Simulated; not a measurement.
**H_i (6-fold void) (+1) in a 64-atom cell of AlH3 (Fd-3m)**

Aim: the structure, spin and electronic states of H_i (6-fold void) in AlH3 (Fd-3m) with charge +1. The model is a cell of 64 host atoms with 1 H put in.

Method: plane-wave PAW DFT, PBEsol; relaxation and single points of a defect supercell at fixed charge in a uniform background.

## 1. Starting point

The cell holds 65 atoms: 16 Al and 49 H. Cell: a = 9.021 Å, b = 9.021 Å, c = 9.021 Å, α = 90.0°, β = 90.0°, γ = 90.0°. It derives from AlH3 (space group Fd-3m). Nearest the centre at fractional (0.930, 0.930, 0.930): H65 at 0.00 Å, H30 at 2.29 Å, H39 at 2.29 Å, H21 at 2.29 Å, H52 at 2.30 Å, H60 at 2.30 Å, H44 at 2.30 Å, Al4 at 2.84 Å. The cell carries charge +1.

The host's dielectric constants go in as inputs: 3.61 for the electrons alone, 7.73 with the ions, from a response run on this crystal (DFPT, PBEsol) at that run's own cell.

The cell's shortest repeat is 9.0 Å.

## 2. Geometry, PBEsol

Each atom starts 0.05 Å or so off its site in a random direction: a symmetric start keeps its symmetry, and would miss off-centre moves and Jahn–Teller distortions. Forces are taken at one point at (¼, ¼, ¼). The cell holds 1 electron fewer than the neutral one, with a uniform background that keeps it neutral on the whole.

A first try with fixed occupations did not converge (60 cycles in all, 11 s). This run has a Fermi–Dirac width of 0.01 eV.

File qp1.relax_smeared/input.yaml:

```yaml
crystal:
  lattice:
    - [9.02102757, 0.0, 0.0]
    - [0.0, 9.02102757, 0.0]
    - [0.0, 0.0, 9.02102757]
  atoms:
    - { symbol: Al, position: [0.125, 0.375, 0.875] }
    - { symbol: Al, position: [0.125, 0.875, 0.375] }
    - { symbol: Al, position: [0.625, 0.375, 0.375] }
    - { symbol: Al, position: [0.625, 0.875, 0.875] }
    - { symbol: Al, position: [0.375, 0.125, 0.875] }
    - { symbol: Al, position: [0.375, 0.625, 0.375] }
    - { symbol: Al, position: [0.875, 0.125, 0.375] }
    - { symbol: Al, position: [0.875, 0.625, 0.875] }
    - { symbol: Al, position: [0.375, 0.375, 0.625] }
    - { symbol: Al, position: [0.375, 0.875, 0.125] }
    - { symbol: Al, position: [0.875, 0.375, 0.125] }
    - { symbol: Al, position: [0.875, 0.875, 0.625] }
    - { symbol: Al, position: [0.125, 0.125, 0.625] }
    - { symbol: Al, position: [0.125, 0.625, 0.125] }
    - { symbol: Al, position: [0.625, 0.125, 0.125] }
    - { symbol: Al, position: [0.625, 0.625, 0.625] }
    - { symbol: H, position: [0.0, 0.0, 0.30329928] }
    - { symbol: H, position: [0.0, 0.5, 0.80329928] }
    - { symbol: H, position: [0.5, 0.0, 0.80329928] }
    - { symbol: H, position: [0.5, 0.5, 0.30329928] }
    - { symbol: H, position: [0.0, 0.0, 0.69670072] }
    - { symbol: H, position: [0.0, 0.5, 0.19670072] }
    - { symbol: H, position: [0.5, 0.0, 0.19670072] }
    - { symbol: H, position: [0.5, 0.5, 0.69670072] }
    - { symbol: H, position: [0.0, 0.30329928, 0.0] }
    - { symbol: H, position: [0.0, 0.80329928, 0.5] }
    - { symbol: H, position: [0.5, 0.30329928, 0.5] }
    - { symbol: H, position: [0.5, 0.80329928, 0.0] }
    - { symbol: H, position: [0.0, 0.19670072, 0.5] }
    - { symbol: H, position: [0.0, 0.69670072, 0.0] }
    - { symbol: H, position: [0.5, 0.19670072, 0.0] }
    - { symbol: H, position: [0.5, 0.69670072, 0.5] }
    - { symbol: H, position: [0.30329928, 0.0, 0.0] }
    - { symbol: H, position: [0.30329928, 0.5, 0.5] }
    - { symbol: H, position: [0.80329928, 0.0, 0.5] }
    - { symbol: H, position: [0.80329928, 0.5, 0.0] }
    - { symbol: H, position: [0.19670072, 0.0, 0.5] }
    - { symbol: H, position: [0.19670072, 0.5, 0.0] }
    - { symbol: H, position: [0.69670072, 0.0, 0.0] }
    - { symbol: H, position: [0.69670072, 0.5, 0.5] }
    - { symbol: H, position: [0.25, 0.25, 0.94670072] }
    - { symbol: H, position: [0.25, 0.75, 0.44670072] }
    - { symbol: H, position: [0.75, 0.25, 0.44670072] }
    - { symbol: H, position: [0.75, 0.75, 0.94670072] }
    - { symbol: H, position: [0.25, 0.25, 0.55329928] }
    - { symbol: H, position: [0.25, 0.75, 0.05329928] }
    - { symbol: H, position: [0.75, 0.25, 0.05329928] }
    - { symbol: H, position: [0.75, 0.75, 0.55329928] }
    - { symbol: H, position: [0.25, 0.44670072, 0.75] }
    - { symbol: H, position: [0.25, 0.94670072, 0.25] }
    - { symbol: H, position: [0.75, 0.44670072, 0.25] }
    - { symbol: H, position: [0.75, 0.94670072, 0.75] }
    - { symbol: H, position: [0.25, 0.05329928, 0.75] }
    - { symbol: H, position: [0.25, 0.55329928, 0.25] }
    - { symbol: H, position: [0.75, 0.05329928, 0.25] }
    - { symbol: H, position: [0.75, 0.55329928, 0.75] }
    - { symbol: H, position: [0.44670072, 0.25, 0.75] }
    - { symbol: H, position: [0.44670072, 0.75, 0.25] }
    - { symbol: H, position: [0.94670072, 0.25, 0.25] }
    - { symbol: H, position: [0.94670072, 0.75, 0.75] }
    - { symbol: H, position: [0.05329928, 0.25, 0.75] }
    - { symbol: H, position: [0.05329928, 0.75, 0.25] }
    - { symbol: H, position: [0.55329928, 0.25, 0.25] }
    - { symbol: H, position: [0.55329928, 0.75, 0.75] }
  supercell: [1, 1, 1]
  defects:
    - { interstitial: { symbol: H, position: [0.93009, 0.93009, 0.93009] } }
total_charge: 1
basis:
  ecutwfc: 420
  xc_grid: 2
hamiltonian:
  xc: pbesol
kpoints:
  mp_grid: { grid: [1, 1, 1], shift: [0.25, 0.25, 0.25] }
scf:
  occupations: { method: fermi_dirac, width: 0.01 }
  max_iter: 60
output:
  forces: true
  charged_corrections: { epsilon: 3.61, static_epsilon: 7.73 }
relax:
  f_tol: 0.02
  max_steps: 80
  random_displacement: { amplitude: 0.05, seed: 6833 }
checkpoint:
  write: "../qp1.relax_smeared.run"
  compress: false
  write_wavefunctions: true
  write_every: 100000
```

Started as:

```console
$ dft run input.yaml --threads 4 --pin off --max-ram 7536MiB --backend cpu --events-out ev --progress --plain --runs-dir out
```

Numbers of over 12 decimals in the logs are rounded to 6 here.

Output:

```text
[... repeated set-up lines and file paths are left out, and long positions are rounded to six places ...]
Engine: dft, aarch64-unknown-linux-gnu
Pseudopotentials: kind: paw
Pseudopotential: Al, paw, valence charge 3, recommended cutoff 420 eV (normal), Al.paw
Pseudopotential: H, paw, valence charge 1, recommended cutoff 420 eV (normal), H.paw
Functional definition: PBEsol
  exchange = pbesol_x
  correlation = pbesol_c
Crystal: 65 atoms, lattice volume = 734.122 Å³
Basis set: ecut = 420 eV, 14363 PW (Γ), exchange–correlation on 128×128×128 points (8 copies of the dense FFT grid, shifted against one another)
Bands: 113, of which v1, the nominal top of the filled ones, is band 48 counted from 1 (47 counted from 0)
Symmetry: 1 space group operations
k-points: 1
Non-local potential: Al, projectors of the file, l = 0: 2, l = 1: 2, l = 2: 1
Non-local potential: H, projectors of the file, l = 0: 2, l = 1: 1
PAW form: soft (Blöchl's): semilocal exchange-correlation on the pseudo side does not see the compensation charge
PAW frozen core: Al, regenerated for the run's functional, and the local potential with it (the file was generated under x = pbe(κ = 0.804, μ = 0.219515), c = pbe(β = 0.066725))
PAW one-centre angular grid: Al, 110 points (default); XC on 64 Gauss nodes
PAW one-centre angular grid: H, 110 points (default); XC on 64 Gauss nodes
Initial density: superposition of atomic densities (neutral atoms scaled as one to the charged cell's electrons: chi_scale 0, normalization atom), corrected by the library's trained network
Initial wavefunctions: pseudopotential atomic-orbital guess
Functional: x = pbesol(κ = 0.804, μ = 0.123457), c = pbesol(β = 0.046)
SCF iter   1: F=—  HF=-9156.643906 eV  |F-HF|=—  |Δ(HF+E_count)|=         —  Δρ=1.89e-2  dr2=6.72e0  ethr=1.77e-3  ⟨swp⟩=6.0  Hψ=567  notcnv=0  defer=41
preconditioner: auto → Resta (q_TF=auto, 1.944 Å⁻¹)  ε∞=2.6  [insulator: Δε(μ)=1.570 eV  Ē_g=10.742 eV  σ=0.010 eV  W_gap=1.00  n_scr=80 (ndim 8)  ℏωp=13.4 eV  f_vac=0.142  D(μ)=0.00/eV (n_scr^D=0)  ε∞_Penn≈2.6  vacuum switching on, ρ_ref=8.4e-3 e/Å³]
SCF iter   2: F=—  HF=-9156.292045 eV  |F-HF|=—  |Δ(HF+E_count)|=   3.52e-1  Δρ=2.40e-2  dr2=1.01e1  ethr=1.77e-3  ⟨swp⟩=2.0  Hψ=170  notcnv=0  defer=57
SCF iter   3: F=—  HF=-9155.210848 eV  |F-HF|=—  |Δ(HF+E_count)|=    1.08e0  Δρ=9.64e-3  dr2=1.45e0  ethr=1.77e-3  ⟨swp⟩=2.0  Hψ=69  notcnv=0  defer=57
SCF iter   4: F=—  HF=-9155.166465 eV  |F-HF|=—  |Δ(HF+E_count)|=   4.44e-2  Δρ=1.84e-2  dr2=5.82e0  ethr=1.51e-3  ⟨swp⟩=1.0  Hψ=130  notcnv=0  defer=57  recentre
SCF iter   5: F=—  HF=-9155.064597 eV  |F-HF|=—  |Δ(HF+E_count)|=   1.02e-1  Δρ=2.79e-3  dr2=4.93e-2  ethr=1.51e-3  ⟨swp⟩=1.0  Hψ=56  notcnv=0  defer=57
SCF iter   6: F=—  HF=-9155.137525 eV  |F-HF|=—  |Δ(HF+E_count)|=   7.29e-2  Δρ=1.82e-2  dr2=5.89e0  ethr=5.14e-5  ⟨swp⟩=2.0  Hψ=69  notcnv=0  defer=57
SCF iter   7: F=—  HF=-9155.103929 eV  |F-HF|=—  |Δ(HF+E_count)|=   3.36e-2  Δρ=6.84e-3  dr2=8.55e-1  ethr=5.14e-5  ⟨swp⟩=2.0  Hψ=82  notcnv=0  defer=57
SCF iter   8: F=—  HF=-9155.142799 eV  |F-HF|=—  |Δ(HF+E_count)|=   3.89e-2  Δρ=1.62e-2  dr2=4.66e0  ethr=5.14e-5  ⟨swp⟩=3.0  Hψ=105  notcnv=0  defer=57  recentre
SCF iter   9: F=—  HF=-9155.068495 eV  |F-HF|=—  |Δ(HF+E_count)|=   7.43e-2  Δρ=3.45e-3  dr2=2.11e-1  ethr=5.14e-5  ⟨swp⟩=2.0  Hψ=131  notcnv=0  defer=57
SCF iter  10: F=—  HF=-9155.083367 eV  |F-HF|=—  |Δ(HF+E_count)|=   1.49e-2  Δρ=5.55e-3  dr2=5.68e-1  ethr=5.14e-5  ⟨swp⟩=1.0  Hψ=56  notcnv=0  defer=57  recentre
SCF iter  11: F=—  HF=-9155.064885 eV  |F-HF|=—  |Δ(HF+E_count)|=   1.85e-2  Δρ=1.50e-3  dr2=3.98e-2  ethr=5.14e-5  ⟨swp⟩=1.0  Hψ=56  notcnv=0  defer=57
SCF iter  12: F=—  HF=-9155.064171 eV  |F-HF|=—  |Δ(HF+E_count)|=   7.14e-4  Δρ=1.37e-3  dr2=3.40e-2  ethr=4.15e-5  ⟨swp⟩=1.0  Hψ=56  notcnv=0  defer=57
SCF iter  13: F=—  HF=-9155.063614 eV  |F-HF|=—  |Δ(HF+E_count)|=   5.57e-4  Δρ=1.32e-3  dr2=3.19e-2  ethr=3.55e-5  ⟨swp⟩=1.0  Hψ=56  notcnv=0  defer=57
SCF iter  14: F=—  HF=-9155.062740 eV  |F-HF|=—  |Δ(HF+E_count)|=   8.74e-4  Δρ=1.48e-4  dr2=3.47e-4  ethr=3.32e-5  ⟨swp⟩=1.0  Hψ=56  notcnv=0  defer=57
SCF iter  15: F=—  HF=-9155.063014 eV  |F-HF|=—  |Δ(HF+E_count)|=   2.73e-4  Δρ=4.43e-5  dr2=3.95e-5  ethr=3.62e-7  ⟨swp⟩=1.0  Hψ=56  notcnv=0  defer=57
SCF iter  16: F=—  HF=-9155.063010 eV  |F-HF|=—  |Δ(HF+E_count)|=   3.50e-6  Δρ=3.90e-5  dr2=2.17e-5  ethr=4.12e-8  ⟨swp⟩=1.0  Hψ=56  notcnv=0  defer=57
SCF iter  17: F=—  HF=-9155.063009 eV  |F-HF|=—  |Δ(HF+E_count)|=   1.66e-6  Δρ=7.00e-5  dr2=8.02e-5  ethr=2.26e-8  ⟨swp⟩=1.0  Hψ=56  notcnv=0  defer=57  recentre
SCF iter  18: F=-9155.063005 eV  HF=-9155.063007 eV  |F-HF|=1.48e-6  |Δ(HF+E_count)|=   1.70e-6  Δρ=1.10e-5  dr2=1.86e-6  ethr=1.04e-8  ⟨swp⟩=2.0  Hψ=217  notcnv=0
SCF 1 converged in 18 iterations: F = -9155.063005 eV  dr2 = 1.86e-6
  greatest PAW one-centre occupation: 0.402 electrons in one spin orbital (limit 2), on the Al atom at site 15 (counted from 0), in its partial waves of l = 0
relax step   1: F+E_penalty+E_count = -9155.06300540 eV  Δ(F+E_penalty+E_count) = +0.000e0 eV  max|allowed force component| = 8.743e-1 eV/Å  Δτ_max = 0.0000 Å  (18 SCF iters, dr2 threshold 1.00e-5 eV, accepted)
[... the SCF cycles and remarks between the steps are left out from here to the last step ...]
relax step   2: F+E_penalty+E_count = -9155.80102673 eV  Δ(F+E_penalty+E_count) = -7.380e-1 eV  max|allowed force component| = 6.399e-1 eV/Å  Δτ_max = 0.1980 Å  (8 SCF iters, dr2 threshold 4.78e-5 eV, accepted)
relax step   3: F+E_penalty+E_count = -9156.14747599 eV  Δ(F+E_penalty+E_count) = -3.464e-1 eV  max|allowed force component| = 1.124e0 eV/Å  Δτ_max = 0.1920 Å  (6 SCF iters, dr2 threshold 2.56e-5 eV, accepted)
relax step   4: F+E_penalty+E_count = -9156.55302911 eV  Δ(F+E_penalty+E_count) = -4.056e-1 eV  max|allowed force component| = 1.768e0 eV/Å  Δτ_max = 0.1950 Å  (4 SCF iters, dr2 threshold 1.00e-4 eV, accepted)
relax step   5: F+E_penalty+E_count = -9157.10279690 eV  Δ(F+E_penalty+E_count) = -5.498e-1 eV  max|allowed force component| = 2.229e0 eV/Å  Δτ_max = 0.1918 Å  (5 SCF iters, dr2 threshold 1.00e-4 eV, accepted)
relax step   6: F+E_penalty+E_count = -9157.60403668 eV  Δ(F+E_penalty+E_count) = -5.012e-1 eV  max|allowed force component| = 2.042e0 eV/Å  Δτ_max = 0.2000 Å  (5 SCF iters, dr2 threshold 1.00e-4 eV, accepted)
relax step   7: F+E_penalty+E_count = -9158.52688248 eV  Δ(F+E_penalty+E_count) = -9.228e-1 eV  max|allowed force component| = 1.489e0 eV/Å  Δτ_max = 0.1955 Å  (5 SCF iters, dr2 threshold 1.00e-4 eV, accepted)
[...]
relax step  24: F+E_penalty+E_count = -9159.36550587 eV  Δ(F+E_penalty+E_count) = +1.135e-1 eV  max|allowed force component| = 1.810e0 eV/Å  Δτ_max = 0.1984 Å  (6 SCF iters, rejected (line search))
relax step  25: F+E_penalty+E_count = -9159.49711401 eV  Δ(F+E_penalty+E_count) = -1.814e-2 eV  max|allowed force component| = 4.775e-2 eV/Å  Δτ_max = 0.0992 Å  (6 SCF iters, accepted)
relax step  26: F+E_penalty+E_count = -9159.51381010 eV  Δ(F+E_penalty+E_count) = -1.670e-2 eV  max|allowed force component| = 2.840e-1 eV/Å  Δτ_max = 0.0992 Å  (5 SCF iters, dr2 threshold 9.59e-7 eV, accepted)
relax step  27: F+E_penalty+E_count = -9159.53723484 eV  Δ(F+E_penalty+E_count) = -2.342e-2 eV  max|allowed force component| = 3.527e-1 eV/Å  Δτ_max = 0.1484 Å  (5 SCF iters, dr2 threshold 3.39e-5 eV, accepted)
relax step  28: F+E_penalty+E_count = -9159.53761314 eV  Δ(F+E_penalty+E_count) = -3.783e-4 eV  max|allowed force component| = 2.416e-1 eV/Å  Δτ_max = 0.1550 Å  (4 SCF iters, dr2 threshold 1.00e-4 eV, accepted)
relax step  29: F+E_penalty+E_count = -9159.40781221 eV  Δ(F+E_penalty+E_count) = +1.298e-1 eV  max|allowed force component| = 6.508e-1 eV/Å  Δτ_max = 0.1450 Å  (5 SCF iters, dr2 threshold 2.74e-5 eV, rejected (line search))
relax step  30: F+E_penalty+E_count = -9159.54834527 eV  Δ(F+E_penalty+E_count) = -1.073e-2 eV  max|allowed force component| = 8.134e-2 eV/Å  Δτ_max = 0.0695 Å  (7 SCF iters, accepted)
relax step  31: F+E_penalty+E_count = -9159.54405825 eV  Δ(F+E_penalty+E_count) = +4.287e-3 eV  max|allowed force component| = 8.802e-2 eV/Å  Δτ_max = 0.1000 Å  (5 SCF iters, dr2 threshold 7.50e-7 eV, rejected (line search))
relax step  32: F+E_penalty+E_count = -9159.55001927 eV  Δ(F+E_penalty+E_count) = -1.674e-3 eV  max|allowed force component| = 8.481e-2 eV/Å  Δτ_max = 0.0380 Å  (5 SCF iters, accepted)
relax step  33: F+E_penalty+E_count = -9159.55034345 eV  Δ(F+E_penalty+E_count) = -3.242e-4 eV  max|allowed force component| = 6.340e-2 eV/Å  Δτ_max = 0.0500 Å  (4 SCF iters, dr2 threshold 8.15e-7 eV, accepted)
relax step  34: F+E_penalty+E_count = -9159.55079371 eV  Δ(F+E_penalty+E_count) = -4.503e-4 eV  max|allowed force component| = 2.858e-2 eV/Å  Δτ_max = 0.0264 Å  (4 SCF iters, dr2 threshold 2.25e-6 eV, accepted)
relax step  35: F+E_penalty+E_count = -9159.55111544 eV  Δ(F+E_penalty+E_count) = -3.217e-4 eV  max|allowed force component| = 5.491e-3 eV/Å  Δτ_max = 0.0368 Å  (5 SCF iters, accepted)
relax step  36: F+E_penalty+E_count = -9159.51449109 eV  Δ(F+E_penalty+E_count) = +3.662e-2 eV  max|allowed force component| = 1.272e0 eV/Å  Δτ_max = 0.1337 Å  (5 SCF iters, rejected (line search))
SCF iter   1: F=—  HF=-9159.550133 eV  |F-HF|=—  |Δ(HF+E_count)|=         —  Δρ=1.82e-3  dr2=1.22e-2  ethr=1.10e-4  ⟨swp⟩=5.0  Hψ=321  notcnv=0  defer=56
SCF iter   2: F=—  HF=-9159.550266 eV  |F-HF|=—  |Δ(HF+E_count)|=   1.33e-4  Δρ=8.80e-4  dr2=2.92e-3  ethr=1.27e-5  ⟨swp⟩=2.0  Hψ=131  notcnv=0  defer=57
SCF iter   3: F=—  HF=-9159.550906 eV  |F-HF|=—  |Δ(HF+E_count)|=   6.40e-4  Δρ=7.17e-5  dr2=4.08e-5  ethr=3.04e-6  ⟨swp⟩=2.0  Hψ=69  notcnv=0  defer=57
SCF iter   4: F=—  HF=-9159.551214 eV  |F-HF|=—  |Δ(HF+E_count)|=   3.08e-4  Δρ=1.43e-5  dr2=2.86e-6  ethr=4.25e-8  ⟨swp⟩=2.0  Hψ=95  notcnv=0  defer=57
SCF iter   5: F=-9159.551216 eV  HF=-9159.551215 eV  |F-HF|=1.39e-7  |Δ(HF+E_count)|=   1.60e-6  Δρ=3.66e-6  dr2=7.65e-8  ethr=1.04e-10  ⟨swp⟩=4.0  Hψ=310  notcnv=0
SCF 37 converged in 5 iterations: F = -9159.551216 eV  dr2 = 7.65e-8
relax step  37: F+E_penalty+E_count = -9159.55121559 eV  Δ(F+E_penalty+E_count) = -1.001e-4 eV  max|allowed force component| = 1.314e-2 eV/Å  Δτ_max = 0.0113 Å  (5 SCF iters, accepted)
NSCF: frozen V_eff on 1 k-points
the band table was solved once a step of the walk had ended and its energy, with any forces and stress, was formed, with the checks that follow a solve (750 applications of the Hamiltonian). They found nothing against the state; [...]
SCF converged after 5 iterations
Free energy (F): -9159.551216 eV
Harris-Foulkes:  -9159.551215 eV  (|F-HF|=1.39e-7)
Internal energy: -9159.551216 eV  (E = F + TS)
E sigma→0 (E₀):  -9159.551216 eV
Fermi energy:    1.007832 eV
--- Per-component energies (eV) ---
  E_band       = -388.043729
  E_kinetic    = 1045.106827
  E_local      = -1554.390353  (includes V_loc(G=0)·N_el)
  E_nonlocal   = 227.095868
  E_hartree    = 500.567700
  E_xc         = -1054.523662
  E_vxc        = -1019.061320  (∫ρ·V_xc dr)
  E_paw        = -7299.081945  (= ΣΔE_a)
  E_vpaw       = -87.867982  (= ΣTr[D̂ρ^β])
  E_aug_tail   = -0.060899  (compensation charges beyond the density's cutoff)
  E_ewald      = -1024.570976
  E_core_change = 0.306224  (= ΣΔE_core)
  E_smearing   = -0.000000  (= −TS)
  E_closure    = 0.000000  (closes the sum)
  E_deformation_potential = 7.495980  (in the stress; not in F)
  Σ components = -9159.551216   (vs F -9159.551216, Δ=0.00e0)
--- Forces (eV/Å), atoms counted from 1 ---
  atom   1  Al    -0.00080186    -0.00017062    -0.00049726
  atom   2  Al    -0.00133411    -0.00066564     0.00387420
  [... 1 atom left out ...]
  atom   4  Al    -0.00158486    -0.00240655    -0.00257254
  [... 3 atoms left out ...]
  atom   8  Al     0.00091249    -0.00002625    -0.00033686
  [... 3 atoms left out ...]
  atom  12  Al     0.00213245     0.00278943    -0.00145900
  [... 8 atoms left out ...]
  atom  21  H     -0.01314348     0.00995838     0.00101764
  [... 8 atoms left out ...]
  atom  30  H     -0.00018963     0.00124141    -0.00031388
  [... 8 atoms left out ...]
  atom  39  H     -0.00002070     0.00179836     0.00162712
  [... 4 atoms left out ...]
  atom  44  H      0.00068857    -0.00050443     0.00029518
  [... 7 atoms left out ...]
  atom  52  H      0.00194693     0.00113840    -0.00296713
  [... 7 atoms left out ...]
  atom  60  H     -0.00124605    -0.00157121     0.00333535
  [... 4 atoms left out ...]
  atom  65  H      0.01279070    -0.00961345    -0.00096447
  max |Σ_I F_I| component: 1.28e-4 eV/Å
--- Charged-cell corrections in eV (Makov–Payne, q = +1.000 e, ε = 7.730) ---
  F (periodic)     = -9159.551216  (uncorrected; the corrections below are reported, never added to it)
  E_corr1          = +0.292948  (monopole, q²α_M/2εL)
  F Makov-Payne    = -9159.258267  (F + E_corr1; no measured alignment; for a localised charge, not one spread in a band: unchecked)
  no potential alignment in this run, which stands beside a crystal: run the host's input off dft write-host-input, and read the two finished runs by dft place-levels (neither reads a slab, a wire or a sheet, whose cell leaves a vacuum)
--- Band table (eV) ---
  k-point 0: bands = ["-8.8788", "-8.4198", "-8.3267", "-8.2576", [... 105 left out ...] "9.5840", "9.6727", "9.7757", "9.8488"]
--- Relaxed structure (37 steps of the walk, 32 accepted, 0 SCFs on fresh bases) ---
  F+E_penalty+E_count = -9159.55121559 eV   max|allowed force component| = 1.314e-2 eV/Å
  atoms:
    - { symbol: Al, position: [0.122817, 0.374458, 0.876543] }
    - { symbol: Al, position: [0.138885, 0.887032, 0.369879] }
    [... 1 atom left out ...]
    - { symbol: Al, position: [0.626051, 0.877671, 0.865787] }
    [... 3 atoms left out ...]
    - { symbol: Al, position: [0.875841, 0.624629, 0.876809] }
    [... 3 atoms left out ...]
    - { symbol: Al, position: [0.856312, 0.855179, 0.608842] }
    [... 8 atoms left out ...]
    - { symbol: H, position: [0.026049, -0.033567, 0.925939] }
    [... 8 atoms left out ...]
    - { symbol: H, position: [7.298849994611837e-6, 0.698048, 0.002880] }
    [... 8 atoms left out ...]
    - { symbol: H, position: [0.695948, 0.007946, -0.016838] }
    [... 4 atoms left out ...]
    - { symbol: H, position: [0.754068, 0.758046, 0.938016] }
    [... 7 atoms left out ...]
    - { symbol: H, position: [0.761795, 0.951654, 0.737562] }
    [... 7 atoms left out ...]
    - { symbol: H, position: [0.941611, 0.750577, 0.745554] }
    [... 4 atoms left out ...]
    - { symbol: H, position: [0.971730, 1.031459, 0.927131] }
```

Wall time 89 s (4 threads of Arm Neoverse V1, shared host); peak memory 0.81 GiB; 5.5 min of CPU time.

(Continued in part 2 of 2.)

[Logs are printed without paths, hosts, clocks, repeated set-up lines and the standing remarks that a program may print on its own settings, such as how far it seeks lower states.]

[Hosts, paths, dates, database ids (printed as entryN), source tags and the programs' standing remarks are cut or masked in the printed files.]

[A defect's name tells the site on which it was built; relaxed atoms can leave that site.]

[For some hosts the program warned that the k-mesh of the response run may be too coarse for force constants and the static dielectric constant; such warnings are not shown here.]
